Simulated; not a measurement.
## The energy per atom of SrZn5 (Pnma)

A reference phase for chemical potentials: SrZn5 (Pnma).

Main program and level: unnamed code; plane-wave PAW DFT, r2SCAN; relaxation of a reference phase for chemical potentials; PAW set soft_1.

## (1) The structure

The structure is orthorhombic, space group Pnma (No. 62). The conventional cell has a = 12.917 Å, b = 5.269 Å, c = 6.619 Å, α = 90.00°, β = 90.00°, γ = 90.00°. Nearest to Sr lie 13 Zn at 3.26 to 3.59 Å. Nearest to Zn lie 7 Zn at 2.53 to 2.96 Å and 3 Sr at 3.28 to 3.30 Å. Zn has 8 Zn at 2.53 to 2.94 Å and 3 Sr at 3.26 to 3.34 Å nearest. Nearest to Zn lie 7 Zn at 2.53 to 2.94 Å and 3 Sr at 3.29 to 3.35 Å. Nearest to Zn lie 8 Zn at 2.53 to 2.67 Å and 2 Sr at 3.56 to 3.59 Å. Farther neighbours are not listed.

## (2) Reference phase

Cell and atoms are relaxed together, until forces and stress fall under their thresholds.

Input file r2scan/input.yaml:

```yaml
crystal:
  lattice:
    - [12.9166502, 0.0, 0.0]
    - [0.0, 5.2691632, 0.0]
    - [0.0, 0.0, 6.6192988]
  atoms:
    - { symbol: Sr, position: [0.91114292, 0.25, 0.64298303] }
    - { symbol: Sr, position: [0.08885708, 0.75, 0.35701697] }
    - { symbol: Sr, position: [0.58885708, 0.75, 0.14298303] }
    - { symbol: Sr, position: [0.41114292, 0.25, 0.85701697] }
    - { symbol: Zn, position: [0.51974846, 0.25, 0.40578526] }
    - { symbol: Zn, position: [0.48025154, 0.75, 0.59421474] }
    - { symbol: Zn, position: [0.98025154, 0.75, 0.90578526] }
    - { symbol: Zn, position: [0.01974846, 0.25, 0.09421474] }
    - { symbol: Zn, position: [0.21278253, 0.25, 0.16227058] }
    - { symbol: Zn, position: [0.78721747, 0.75, 0.83772942] }
    - { symbol: Zn, position: [0.28721747, 0.75, 0.66227058] }
    - { symbol: Zn, position: [0.71278253, 0.25, 0.33772942] }
    - { symbol: Zn, position: [0.20639128, 0.25, 0.54600998] }
    - { symbol: Zn, position: [0.79360872, 0.75, 0.45399002] }
    - { symbol: Zn, position: [0.29360872, 0.75, 0.04600998] }
    - { symbol: Zn, position: [0.70639128, 0.25, 0.95399002] }
    - { symbol: Zn, position: [0.35524188, 0.9998883, 0.34903909] }
    - { symbol: Zn, position: [0.64475812, 0.4998883, 0.65096091] }
    - { symbol: Zn, position: [0.14475812, 0.0001117, 0.84903909] }
    - { symbol: Zn, position: [0.85524188, 0.5001117, 0.15096091] }
    - { symbol: Zn, position: [0.64475812, 0.0001117, 0.65096091] }
    - { symbol: Zn, position: [0.35524188, 0.5001117, 0.34903909] }
    - { symbol: Zn, position: [0.85524188, 0.9998883, 0.15096091] }
    - { symbol: Zn, position: [0.14475812, 0.4998883, 0.84903909] }
basis:
  ecutwfc: 500
  xc_grid: 2
hamiltonian:
  xc: r2scan
  pseudopotentials: { kind: paw, paw: { folder: soft_1 } }
kpoints:
  mp_grid: { grid: [3, 8, 6] }
scf:
  occupations: { method: fermi_dirac, width: 0.05 }
  max_iter: 150
output:
  forces: true
  stress: true
relax:
  f_tol: 0.01
  max_steps: 60
  cell: {}
checkpoint:
  write: "../r2scan.run"
  compress: false
  write_wavefunctions: false
  write_every: 100000
```

Command:

```bash
$ dft run input.yaml --threads 4 --pin off --max-ram 6594MiB --backend cpu --events-out ev --progress --plain --runs-dir out
```

Numbers of over 12 decimals in the logs are rounded to 6 here.

The log of the run:

```text
[... repeated set-up lines and file paths are left out, and long positions are rounded to six places ...]
Engine: dft, aarch64-unknown-linux-gnu
Pseudopotentials: kind: paw
Pseudopotential: Sr, paw, valence charge 10, recommended cutoff 500 eV (meta_gga), soft_1/Sr.paw
Pseudopotential: Zn, paw, valence charge 12, recommended cutoff 500 eV (meta_gga), soft_1/Zn.paw
Functional definition: r2SCAN
  parameter k0 = 0.174
  parameter k1 = 0.065
  parameter a1 = 4.9479
  exchange = r2scan_x(k0 = k0, k1 = k1, a1 = a1)
  correlation = r2scan_c
Crystal: 24 atoms, lattice volume = 450.509 Å³
Basis set: ecut = 500 eV, 11461 PW (Γ), exchange–correlation on 192×80×100 points (8 copies of the dense FFT grid, shifted against one another)
Bands: 168, of which v1, the nominal top of the filled ones, is band 140 counted from 1 (139 counted from 0)
Symmetry: 8 space group operations
Space group: Pnma (ITA 62), of the structure as read, at distance tolerance 7.7e-5 Å
k-points: 40 of 144
Non-local potential: Sr, projectors of the file, l = 0: 3, l = 1: 2, l = 2: 2
Non-local potential: Zn, projectors of the file, l = 0: 2, l = 1: 2, l = 2: 3, l = 3: 1
PAW form: soft (Blöchl's): semilocal exchange-correlation on the pseudo side does not see the compensation charge
PAW frozen core: Sr, regenerated for the run's functional (the file was generated under x = pbe(κ = 0.804, μ = 0.219515), c = pbe(β = 0.066725))
PAW frozen core: Zn, regenerated for the run's functional (the file was generated under x = pbe(κ = 0.804, μ = 0.219515), c = pbe(β = 0.066725))
PAW one-centre angular grid: Sr, 302 points (default); XC on 160 Gauss nodes
PAW one-centre angular grid: Zn, 590 points (default); XC on 160 Gauss nodes
Initial density: superposition of atomic densities (chi_scale 0.1, normalization cell, long waves kept (reshape's long-wave potential 0.02 eV rms))
Initial wavefunctions: pseudopotential atomic-orbital guess
Functional: x = r2scan, c = r2scan; τ floored in thin density (d = 2e-4 eV/Å³)
SCF iter   1: F=—  HF=-80745.531884 eV  |F-HF|=—  |Δ(HF+E_count)|=         —  Δρ=6.60e-2  dr2=2.69e1  dr2_τ=3.67e-1  ethr=3.10e-3  ⟨swp⟩=8.1  Hψ=36673  notcnv=0  defer=264
preconditioner: auto → Kerker (q_TF=auto, 2.520 Å⁻¹)  [metal: Δε(μ)=0.005 eV  Ē_g=9.694 eV  σ=0.050 eV  W_gap=0.02  n_scr=122 (ndim 8)  ℏωp=28.9 eV  f_vac=0.000  D(μ)=9.32/eV (n_scr^D=56)]
SCF iter   2: F=—  HF=-80741.137371 eV  |F-HF|=—  |Δ(HF+E_count)|=    4.39e0  Δρ=2.74e-2  dr2=4.83e0  dr2_τ=8.25e-2  ethr=3.10e-3  ⟨swp⟩=2.8  Hψ=13302  notcnv=0  defer=657
SCF iter   3: F=—  HF=-80740.600583 eV  |F-HF|=—  |Δ(HF+E_count)|=   5.37e-1  Δρ=1.58e-2  dr2=2.98e0  dr2_τ=9.01e-3  ethr=1.72e-3  ⟨swp⟩=2.1  Hψ=12995  notcnv=0  defer=677
SCF iter   4: F=—  HF=-80740.339542 eV  |F-HF|=—  |Δ(HF+E_count)|=   2.61e-1  Δρ=9.16e-3  dr2=2.97e-1  dr2_τ=1.52e-3  ethr=1.06e-3  ⟨swp⟩=3.6  Hψ=11642  notcnv=0  defer=677
SCF iter   5: F=—  HF=-80740.357052 eV  |F-HF|=—  |Δ(HF+E_count)|=   1.75e-2  Δρ=2.74e-3  dr2=2.35e-2  dr2_τ=3.33e-3  ethr=1.06e-4  ⟨swp⟩=2.8  Hψ=13730  notcnv=0  defer=732
SCF iter   6: F=—  HF=-80740.362810 eV  |F-HF|=—  |Δ(HF+E_count)|=   5.76e-3  Δρ=2.01e-3  dr2=1.02e-2  dr2_τ=2.14e-4  ethr=8.40e-6  ⟨swp⟩=2.0  Hψ=11336  notcnv=0  defer=732
SCF iter   7: F=—  HF=-80740.361273 eV  |F-HF|=—  |Δ(HF+E_count)|=   1.54e-3  Δρ=7.43e-4  dr2=2.95e-3  dr2_τ=5.24e-5  ethr=3.65e-6  ⟨swp⟩=2.0  Hψ=10176  notcnv=0  defer=732
SCF iter   8: F=—  HF=-80740.361426 eV  |F-HF|=—  |Δ(HF+E_count)|=   1.54e-4  Δρ=1.65e-4  dr2=2.50e-4  dr2_τ=2.04e-6  ethr=1.05e-6  ⟨swp⟩=2.0  Hψ=11445  notcnv=0  defer=732
SCF iter   9: F=—  HF=-80740.361466 eV  |F-HF|=—  |Δ(HF+E_count)|=   3.96e-5  Δρ=7.37e-5  dr2=1.92e-5  dr2_τ=1.75e-7  ethr=8.92e-8  ⟨swp⟩=2.0  Hψ=11633  notcnv=0  defer=732
SCF iter  10: F=—  HF=-80740.361272 eV  |F-HF|=—  |Δ(HF+E_count)|=   1.94e-4  Δρ=3.77e-5  dr2=4.48e-6  dr2_τ=8.19e-8  ethr=6.84e-9  ⟨swp⟩=2.0  Hψ=11477  notcnv=0  defer=732
SCF iter  11: F=—  HF=-80740.361273 eV  |F-HF|=—  |Δ(HF+E_count)|=   4.59e-7  Δρ=1.36e-5  dr2=9.25e-7  dr2_τ=1.10e-8  ethr=1.60e-9  ⟨swp⟩=2.0  Hψ=10906  notcnv=0  defer=732
SCF iter  12: F=—  HF=-80740.361273 eV  |F-HF|=—  |Δ(HF+E_count)|=   3.95e-7  Δρ=4.92e-6  dr2=1.05e-7  dr2_τ=1.68e-9  ethr=3.30e-10  ⟨swp⟩=2.0  Hψ=11447  notcnv=0  defer=732
SCF iter  13: F=-80740.361273 eV  HF=-80740.361273 eV  |F-HF|=1.05e-9  |Δ(HF+E_count)|=   4.63e-9  Δρ=2.11e-6  dr2=2.34e-8  dr2_τ=3.25e-10  ethr=3.57e-11  ⟨swp⟩=5.0  Hψ=25650  notcnv=0
SCF 1 converged in 13 iterations: F = -80740.361273 eV  dr2 = 2.34e-8
  greatest PAW one-centre occupation: 0.989 electrons in one spin orbital (limit 2), on the Sr atom at site 3 (counted from 0), in its partial waves of l = 0
relax step   1: F+E_penalty+E_count = -80740.36127316 eV  Δ(F+E_penalty+E_count) = +0.000e0 eV  max|allowed force component| = 4.656e-2 eV/Å  Δτ_max = 0.0000 Å  P = -0.225 GPa  Ω = 450.509 Å³  (13 SCF iters, dr2 threshold 1.00e-7 eV, accepted)
[... the SCF cycles and remarks between the steps are left out from here to the last step ...]
relax step   2: F+E_penalty+E_count = -80740.37942984 eV  Δ(F+E_penalty+E_count) = -1.816e-2 eV  max|allowed force component| = 3.891e-2 eV/Å  Δτ_max = 0.0198 Å  P = -0.047 GPa  Ω = 449.309 Å³  energy of the carried Pulay correction = +3.677e-4 eV  (8 SCF iters, dr2 threshold 2.39e-6 eV, accepted)
relax step   3: F+E_penalty+E_count = -80740.38207200 eV  Δ(F+E_penalty+E_count) = -2.642e-3 eV  max|allowed force component| = 2.369e-2 eV/Å  Δτ_max = 0.0102 Å  P = +0.017 GPa  Ω = 448.997 Å³  energy of the carried Pulay correction = +4.633e-4 eV  (9 SCF iters, dr2 threshold 9.46e-8 eV, accepted)
relax step   4: F+E_penalty+E_count = -80740.38304267 eV  Δ(F+E_penalty+E_count) = -9.707e-4 eV  max|allowed force component| = 3.209e-3 eV/Å  Δτ_max = 0.0123 Å  P = -0.013 GPa  Ω = 449.344 Å³  energy of the carried Pulay correction = +3.569e-4 eV  (10 SCF iters, dr2 threshold 3.51e-8 eV, accepted)
Initial wavefunctions: pseudopotential atomic-orbital guess (no wavefunctions were taken with the density)
iter 1 solved again at ethr=1.49e-7 eV; its pass at ethr=3.10e-3 eV (dr2=4.17e-4 eV) is discarded
SCF iter   1: F=—  HF=-80740.382832 eV  |F-HF|=—  |Δ(HF+E_count)|=         —  Δρ=4.60e-5  dr2=3.84e-7  dr2_τ=5.57e-7  ethr=1.49e-7  ⟨swp⟩=5.3  Hψ=58603  notcnv=0
SCF iter   2: F=—  HF=-80740.382739 eV  |F-HF|=—  |Δ(HF+E_count)|=   9.29e-5  Δρ=2.40e-5  dr2=1.62e-7  dr2_τ=4.34e-7  ethr=1.37e-10  ⟨swp⟩=3.3  Hψ=15875  notcnv=0
SCF iter   3: F=—  HF=-80740.382769 eV  |F-HF|=—  |Δ(HF+E_count)|=   3.08e-5  Δρ=4.91e-6  dr2=4.13e-8  dr2_τ=2.60e-9  ethr=5.77e-11  ⟨swp⟩=2.0  Hψ=12384  notcnv=0
SCF iter   4: F=—  HF=-80740.382770 eV  |F-HF|=—  |Δ(HF+E_count)|=   7.34e-8  Δρ=7.20e-7  dr2=6.87e-10  dr2_τ=2.99e-10  ethr=1.47e-11  ⟨swp⟩=2.0  Hψ=11694  notcnv=0
SCF iter   5: F=-80740.382770 eV  HF=-80740.382770 eV  |F-HF|=1.32e-9  |Δ(HF+E_count)|=   1.65e-8  Δρ=3.18e-7  dr2=2.35e-10  dr2_τ=2.53e-11  ethr=1.00e-12  ⟨swp⟩=5.0  Hψ=28114  notcnv=0
SCF 5 converged in 5 iterations: F = -80740.382770 eV  dr2 = 2.35e-10
relax step   5: F+E_penalty+E_count = -80740.38276958 eV  Δ(F+E_penalty+E_count) = +2.731e-4 eV  max|allowed force component| = 3.217e-3 eV/Å  Δτ_max = 0.0000 Å  P = -0.014 GPa  Ω = 449.344 Å³  stress off target by 1.53e-2 GPa  SCF on the basis re-selected at this cell (its energy is not comparable with the rows above)  (5 SCF iters)
basis re-selected at this cell: Δ(F+E_penalty+E_count) = +2.731e-4 eV, ΔP = -0.001 GPa vs the last step (what re-selecting the basis moved, of the pressure what is left beyond the Pulay correction that the steps carried, after the strain that the cell walked [...]
SCF converged after 5 iterations
Free energy (F): -80740.382770 eV
Harris-Foulkes:  -80740.382770 eV  (|F-HF|=1.32e-9)
Internal energy: -80740.306399 eV  (E = F + TS)
E sigma→0 (E₀):  -80740.344584 eV
Entropy (-TS):   -0.076371 eV (-3.182 meV/atom)
Fermi energy:    9.670277 eV
--- Per-component energies (eV) ---
  E_band       = 288.617361
  E_kinetic    = 3871.407517
  E_local      = -43791.167333  (includes V_loc(G=0)·N_el)
  E_nonlocal   = 17351.775371
  E_hartree    = 16644.332841
  E_xc         = -2062.681099
  E_vxc        = -1725.664493  (∫ρ·V_xc dr)
  E_paw        = -49109.826935  (= ΣΔE_a)
  E_vpaw       = -8801.269938  (= ΣTr[D̂ρ^β])
  E_aug_tail   = 0.001425  (compensation charges beyond the density's cutoff)
  E_vtau       = 94.870591  (kinetic-family band-sum trace: ∫τ·v_τ [+ j·A + Jᵃ·Aᵃ] dr)
  E_ewald      = -23639.911704
  E_core_change = -4.236482  (= ΣΔE_core)
  E_smearing   = -0.076371  (= −TS)
  E_closure    = 0.000000  (closes the sum)
  Σ components = -80740.382770   (vs F -80740.382770, Δ=0.00e0)
--- Forces (eV/Å), atoms counted from 1 ---
  atom   1  Sr     0.00321724    -0.00000000    -0.00149022
  atom   2  Sr    -0.00321724     0.00000000     0.00149022
  atom   3  Sr    -0.00321724    -0.00000000    -0.00149022
  atom   4  Sr     0.00321724     0.00000000     0.00149022
  atom   5  Zn     0.00062110     0.00000000     0.00281880
  atom   6  Zn    -0.00062110     0.00000000    -0.00281880
  atom   7  Zn    -0.00062110    -0.00000000     0.00281880
  atom   8  Zn     0.00062110     0.00000000    -0.00281880
  atom   9  Zn    -0.00233805    -0.00000000    -0.00130318
  atom  10  Zn     0.00233805     0.00000000     0.00130318
  atom  11  Zn     0.00233805    -0.00000000    -0.00130318
  atom  12  Zn    -0.00233805     0.00000000     0.00130318
  atom  13  Zn     0.00155413     0.00000000    -0.00017851
  atom  14  Zn    -0.00155413    -0.00000000     0.00017851
  atom  15  Zn    -0.00155413     0.00000000    -0.00017851
  atom  16  Zn     0.00155413    -0.00000000     0.00017851
  atom  17  Zn    -0.00019142     0.00010983     0.00071265
  atom  18  Zn     0.00019142     0.00010983    -0.00071265
  atom  19  Zn     0.00019142    -0.00010983     0.00071265
  atom  20  Zn    -0.00019142    -0.00010983    -0.00071265
  atom  21  Zn     0.00019142    -0.00010983    -0.00071265
  atom  22  Zn    -0.00019142    -0.00010983     0.00071265
  atom  23  Zn    -0.00019142     0.00010983    -0.00071265
  atom  24  Zn     0.00019142     0.00010983     0.00071265
  max |Σ_I F_I| component: 1.08e-18 eV/Å
--- Stress (GPa, compression-positive) ---
       -0.015291       0.000000       0.000000
        0.000000      -0.013657      -0.000000
        0.000000      -0.000000      -0.012835
  P = ⅓ Tr σ = -0.0139 GPa (-0.139 kbar)
--- Relaxed structure (4 steps of the walk, 4 accepted, 1 SCFs on fresh bases) ---
  F+E_penalty+E_count = -80740.38276958 eV   max|allowed force component| = 3.217e-3 eV/Å   (the final SCF, on the basis selected at the relaxed cell)
  cell:  # Å, volume = 449.3442 Å³
    - [12.968661, 0, 0]
    - [0, 5.210690, -1.911504435561286e-18]
    - [0, -2.401295715514277e-18, 6.649497]
  atoms:
    - { symbol: Sr, position: [0.911024, 0.25, 0.640353] }
    - { symbol: Sr, position: [0.088976, 0.75, 0.359647] }
    - { symbol: Sr, position: [0.588976, 0.75, 0.140353] }
    - { symbol: Sr, position: [0.411024, 0.25, 0.859647] }
    - { symbol: Zn, position: [0.520322, 0.25, 0.406960] }
    - { symbol: Zn, position: [0.479678, 0.75, 0.593040] }
    - { symbol: Zn, position: [0.979678, 0.75, 0.906960] }
    - { symbol: Zn, position: [0.020322, 0.25, 0.093040] }
    - { symbol: Zn, position: [0.212741, 0.25, 0.166586] }
    - { symbol: Zn, position: [0.787259, 0.75, 0.833414] }
    - { symbol: Zn, position: [0.287259, 0.75, 0.666586] }
    - { symbol: Zn, position: [0.712741, 0.25, 0.333414] }
    - { symbol: Zn, position: [0.207445, 0.25, 0.549649] }
    - { symbol: Zn, position: [0.792555, 0.75, 0.450351] }
    - { symbol: Zn, position: [0.292555, 0.75, 0.049649] }
    - { symbol: Zn, position: [0.707445, 0.25, 0.950351] }
    - { symbol: Zn, position: [0.355485, 0.999943, 0.351808] }
    - { symbol: Zn, position: [0.644515, 0.499943, 0.648192] }
    - { symbol: Zn, position: [0.144515, 5.6915686944361224e-5, 0.851808] }
    - { symbol: Zn, position: [0.855485, 0.500057, 0.148192] }
    - { symbol: Zn, position: [0.644515, 5.691568694436082e-5, 0.648192] }
    - { symbol: Zn, position: [0.355485, 0.500057, 0.351808] }
    - { symbol: Zn, position: [0.855485, 0.999943, 0.148192] }
    - { symbol: Zn, position: [0.144515, 0.499943, 0.851808] }
```

The job ended after 11 min (4 threads of Arm Neoverse V1, shared host; peak memory 4.1 GiB).

The steps of the relaxation:

| step | energy less that of the first step (eV) | largest force component (eV/Å) | pressure (GPa) | volume (Å³) |
| --- | --- | --- | --- | --- |
| 1 | 0.0000 | 0.0466 | -0.22 | 450.51 |
| 2 | -0.0182 | 0.0389 | -0.05 | 449.31 |
| 3 | -0.0208 | 0.0237 | 0.02 | 449.00 |
| 4 | -0.0218 | 0.0032 | -0.01 | 449.34 |
| 5* | -0.0215 | 0.0032 | -0.01 | 449.34 |

Relaxation steps marked * repeat the geometry before them on a plane-wave basis chosen anew for their cell, so energy and pressure can jump there.

Forces are held to the 8 operations that the run works with; a distortion that breaks them can't arise in this run.

| conventional cell, symmetrised | before | after | change |
| --- | --- | --- | --- |
| a (Å) | 12.917 | 12.969 | +0.4 % |
| b (Å) | 5.269 | 5.211 | -1.1 % |
| c (Å) | 6.619 | 6.649 | +0.5 % |
| volume (Å³/atom) | 18.77 | 18.72 | -0.3 % |

The atoms that moved most (Å, as changes of fractional coordinates times the final cell):

| atom | dx | dy | dz | length |
| --- | --- | --- | --- | --- |
| Zn11 | 0.001 | 0.000 | 0.029 | 0.029 |
| Zn12 | -0.001 | 0.000 | -0.029 | 0.029 |
| Zn9 | -0.001 | 0.000 | 0.029 | 0.029 |
| Zn10 | 0.001 | 0.000 | -0.029 | 0.029 |
| Zn16 | 0.014 | 0.000 | -0.024 | 0.028 |
| Zn14 | -0.014 | 0.000 | -0.024 | 0.028 |
| Zn13 | 0.014 | 0.000 | 0.024 | 0.028 |
| Zn15 | -0.014 | 0.000 | 0.024 | 0.028 |

The relaxed structure:

```xyz
24
Lattice="12.9687 0.0000 0.0000 0.0000 5.2107 0.0000 0.0000 0.0000 6.6495" Properties=species:S:1:pos:R:3 pbc="T T T"
Sr   11.8148    1.3027    4.2580
Sr    1.1539    3.9080    2.3915
Sr    7.6382    3.9080    0.9333
Sr    5.3304    1.3027    5.7162
Zn    6.7479    1.3027    2.7061
Zn    6.2208    3.9080    3.9434
Zn   12.7051    3.9080    6.0308
Zn    0.2635    1.3027    0.6187
Zn    2.7590    1.3027    1.1077
Zn   10.2097    3.9080    5.5418
Zn    3.7254    3.9080    4.4325
Zn    9.2433    1.3027    2.2170
Zn    2.6903    1.3027    3.6549
Zn   10.2784    3.9080    2.9946
Zn    3.7940    3.9080    0.3301
Zn    9.1746    1.3027    6.3194
Zn    4.6102    5.2104    2.3393
Zn    8.3585    2.6050    4.3102
Zn    1.8742    0.0003    5.6641
Zn   11.0945    2.6056    0.9854
Zn    8.3585    0.0003    4.3102
Zn    4.6102    2.6056    2.3393
Zn   11.0945    5.2104    0.9854
Zn    1.8742    2.6050    5.6641
```

This step gave:

| Property | Result |
| --- | --- |
| energy per atom on the program's zero | -3364.1810 eV |

The relaxation ends with a largest force component of 0.0032 eV/Å and a pressure of -0.01 GPa.

## (3) Outcome

```
formation energy from Sr (fcc) and Zn (hcp) : -0.262 eV/atom
volume per atom, start and end              : 18.77 and 18.72 Å³
cell vectors at the end, lengths            : 12.969, 5.211, 6.649 Å
```

The cell shrank by 0.3 % in volume. From the first step to the last the energy fell by 0.021 eV, across changes of basis, and the largest move was 0.029 Å (Zn11 and 3 other atoms alike). The energy per atom is on the program's own zero and has a meaning only in differences between runs alike.

[Logs are printed without paths, hosts, clocks, repeated set-up lines and the standing remarks that a program may print on its own settings, such as how far it seeks lower states.]

[Elemental Th, Pa, Ac and Ra were run at their measured lattice, without relaxation.]

[Hosts, paths, dates, database ids (printed as entryN), source tags and the programs' standing remarks are cut or masked in the printed files.]
